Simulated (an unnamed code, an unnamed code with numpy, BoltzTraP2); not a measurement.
## RbO: Seebeck coefficient, 900 K against p-type doping, fitted and tested on a withheld row

The database entry behind the starting cell has ideal inner coordinates that were not refined, so it need not match the best structure at ambient conditions.

System: RbO, 2 Rb and 2 O in the cell, space group Immm. Cell as run: a = 4.923, b = 4.923, c = 4.923 Å, angles 131.3, 107.7, 92.1°, 4 atoms. From the study “Carriers in RbO”.

Method: DFT LDA, scalar-relativistic, plane waves, PAW (unnamed code). Settings shared by all rows: cutoff 420 eV. Semilocal functionals usually give gaps that are too small, and light masses that are too light along with them. Spin–orbit coupling is left out, which can shift and split bands of the heavier elements.

Boltzmann transport in rigid bands with a constant relaxation time, without phonon drag. Mean of the diagonal.

The table, with one value held back:

| p-type doping (cm⁻³) | Seebeck coefficient, 900 K (μV/K) |
| --- | --- |
| 1.000e17 | 932.1 |
| 1.000e18 | 745.3 |
| 3.000e18 | 650.8 |
| 1.000e19 | ? |
| 3.000e19 | 453.0 |
| 1.000e20 | 350.7 |
| 3.000e20 | 260.1 |
| 1.000e21 | 169.0 |

Choose a law, fit it, and give the withheld Seebeck coefficient, 900 K (p-type doping = 1.000e19 cm⁻³).

**Law.** For a non-degenerate semiconductor the Seebeck coefficient moves by (k/e) ln 10 = 198 μV/K for each decade of carriers, a straight line in log10 n. Only rows with |S| over 200 μV/K (a picked bound, near the onset of degeneracy) and past any maximum of |S| are used. In symbols, S = c0 + c1 log10 n, with Seebeck coefficient, 900 K in μV/K.

**Fit.** Least squares on 6 rows: the means are 18.9052 for log10 n and 565.333 for the value; the sums about the means are Sxx = 8.62863 and Sxy = -1677.25. So c1 = Sxy/Sxx = -194.381 and c0 = 565.333 − c1 × 18.9052 = 4240.15.

| p-type doping (cm⁻³) | log10 n | computed | fit | computed − fit |
| --- | --- | --- | --- | --- |
| 1.000e17 | 17 | 932.1 | 935.67 | -3.57 |
| 1.000e18 | 18 | 745.3 | 741.29 | 4.01 |
| 3.000e18 | 18.477 | 650.8 | 648.57 | 2.23 |
| 3.000e19 | 19.477 | 453.0 | 454.19 | -1.19 |
| 1.000e20 | 20 | 350.7 | 352.53 | -1.83 |
| 3.000e20 | 20.477 | 260.1 | 259.81 | 0.29 |

The slope is -194 μV/K a decade, 98 % of the non-degenerate 198.

**Prediction.** At p-type doping = 1.000e19 cm⁻³, log10 n = 19, so the law predicts 546.91 μV/K. The computed value is 547.2 μV/K, 0.29 above the prediction (0.1 % of it). The row lies between fitted rows, so this is an interpolation. The miss is smaller than the rms residual of the fit, 2.54.

Wall times in the study that this comes from, which may hold more runs than are used here (unnamed code, LDA, RbO, 4 atoms, cutoff 420 eV), all on 2 threads of Arm Neoverse V2, shared host:

| run | k-mesh | dense mesh | runs | wall time |
| --- | --- | --- | --- | --- |
| SCF | 6×6×6 | – | 1 | 1.8 s |
| cell relaxation | 8×8×8 | – | 3 | 8.2 to 42 s each |
| SCF, dense-mesh levels and bands, from a saved state | 8×8×8 | 12×12×12 | 1 | 13 s |
| SCF and states at listed k-points, from a saved state | 8×8×8 | – | 3 | 4.3 to 10 s each |

[Hosts, paths, dates, database ids (printed as entryN), source tags and the programs' standing remarks are cut or masked in the printed files.]
